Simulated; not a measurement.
## KCo2S2: which magnetic order is lowest: cost of one run

PBEsol with U = 3.5 eV on Co d; plane-wave spin-polarised DFT, collinear, PAW, self-consistent single point; PAW set soft_1. The cell holds 5 atoms.

An open shell under U can end in several orbital states, so this order is run again from the occupation matrices of the lowest run so far.

The input, input.yaml:

```yaml
crystal:
  lattice:
    - [-1.8366993033, 1.8366993033, 6.8277006945]
    - [1.8366993033, -1.8366993033, 6.8277006945]
    - [1.8366993033, 1.8366993033, -6.8277006945]
  atoms:
    - { symbol: K, position: [0.0, 0.0, 0.0] }
    - { symbol: Co, position: [0.25, 0.75, 0.5], spin: 3.0 }
    - { symbol: Co, position: [0.75, 0.25, 0.5], spin: 3.0 }
    - { symbol: S, position: [0.64527043, 0.64527043, 0.0] }
    - { symbol: S, position: [0.35472957, 0.35472957, 0.0] }
magnetization:
  spin_polarized: true
kpoints:
  mp_grid: { grid: [10, 10, 10] }
hamiltonian:
  xc: pbesol
  hubbard:
    occupation_matrices:
      a1_more:
        matrix:
          - [0.9702, 0.0066, 0.0, -0.0005, 0.0]
          - [0.0066, 0.9739, 0.0, 0.0047, 0.0]
          - [0.0, 0.0, 0.9791, 0.0, 0.0042]
          - [-0.0005, 0.0047, 0.0, 0.9709, 0.0]
          - [0.0, 0.0, 0.0042, 0.0, 0.965]
      a1_less:
        matrix:
          - [0.9022, 0.0967, 0.0, 0.0641, 0.0]
          - [0.0967, 0.2886, 0.0, -0.3046, 0.0]
          - [0.0, 0.0, 0.2741, 0.0, 0.2708]
          - [0.0641, -0.3046, 0.0, 0.7942, 0.0]
          - [0.0, 0.0, 0.2708, 0.0, 0.6668]
      a2_more:
        matrix:
          - [0.9801, 0.0054, 0.0, 0.0024, 0.0]
          - [0.0054, 0.981, 0.0, -0.0026, 0.0]
          - [0.0, 0.0, 0.9833, 0.0, 0.0038]
          - [0.0024, -0.0026, 0.0, 0.9806, 0.0]
          - [0.0, 0.0, 0.0038, 0.0, 0.9827]
      a2_less:
        matrix:
          - [0.9469, -0.118, 0.0, 0.0067, 0.0]
          - [-0.118, 0.2725, 0.0, 0.0625, 0.0]
          - [0.0, 0.0, 0.2464, 0.0, 0.0836]
          - [0.0067, 0.0625, 0.0, 0.964, 0.0]
          - [0.0, 0.0, 0.0836, 0.0, 0.2995]
    sites:
      - { site: 1, l: d, u_eff: 3.5, starting_ns: [{ spin: up, occupation_matrix: a1_more }, { spin: down, occupation_matrix: a1_less }] }
      - { site: 2, l: d, u_eff: 3.5, starting_ns: [{ spin: up, occupation_matrix: a2_more }, { spin: down, occupation_matrix: a2_less }] }
    projectors: ortho-atomic
  pseudopotentials: { kind: paw, paw: { folder: soft_1 }, xc_functional: pbe }
scf:
  occupations: { method: fermi_dirac, width: 0.05 }
  lower_state_search: "off"
checkpoint:
  write: ground.run
  compress: false
  write_wavefunctions: false
  write_every: 100000
```

Started as:

```sh
dft run input.yaml --threads 4 --pin off --max-ram 8192MiB --backend cpu --events-out ev --progress --plain --runs-dir out
```

The cutoff in use is 420 eV. For reference, a run of the same kind (10 atoms, 141 k-points, 74 bands, 3,593 plane waves and two spins; 31 SCF cycles) took 98 s and 2.7 GiB on the same hardware.

What time and memory should one allow on 4 threads of Intel Xeon Platinum 8488C (Sapphire Rapids), shared host?

A cutoff of 420 eV is a sphere of radius 10.5 Å⁻¹, so a cell of 92 Å³ holds about V·G³/6π² = 1,801 plane waves. Symmetry cuts the 10×10×10 mesh from 1000 to 282 points. The run has 282 k-points, 37 bands, 1,803 plane waves and two spins. Taking the work of a cycle as k-points × spins × bands × plane waves, that is 0.5 times the reference, or 49 s at the reference's 31 cycles. The run needed as many. One copy of the wavefunctions takes 0.56 GiB at 16 bytes a coefficient, against 1.1 GiB in the reference; grids, projectors and work arrays come on top. Measured: about 88 s, with a peak of 1.7 GiB. The run took longer than this simple count says.

[Logs and program files are shortened in this print: banners, set-up blocks, solver, clock and traceback lines can be left out without a mark of their own.]

[Logs are printed without paths, hosts, clocks, repeated set-up lines and the standing remarks that a program may print on its own settings, such as how far it seeks lower states.]

[Hosts, paths, dates, database ids (printed as entryN), source tags and the programs' standing remarks are cut or masked in the printed files.]

[Where a cell is said to come from a database of computed structures, the database is the Materials Project.]
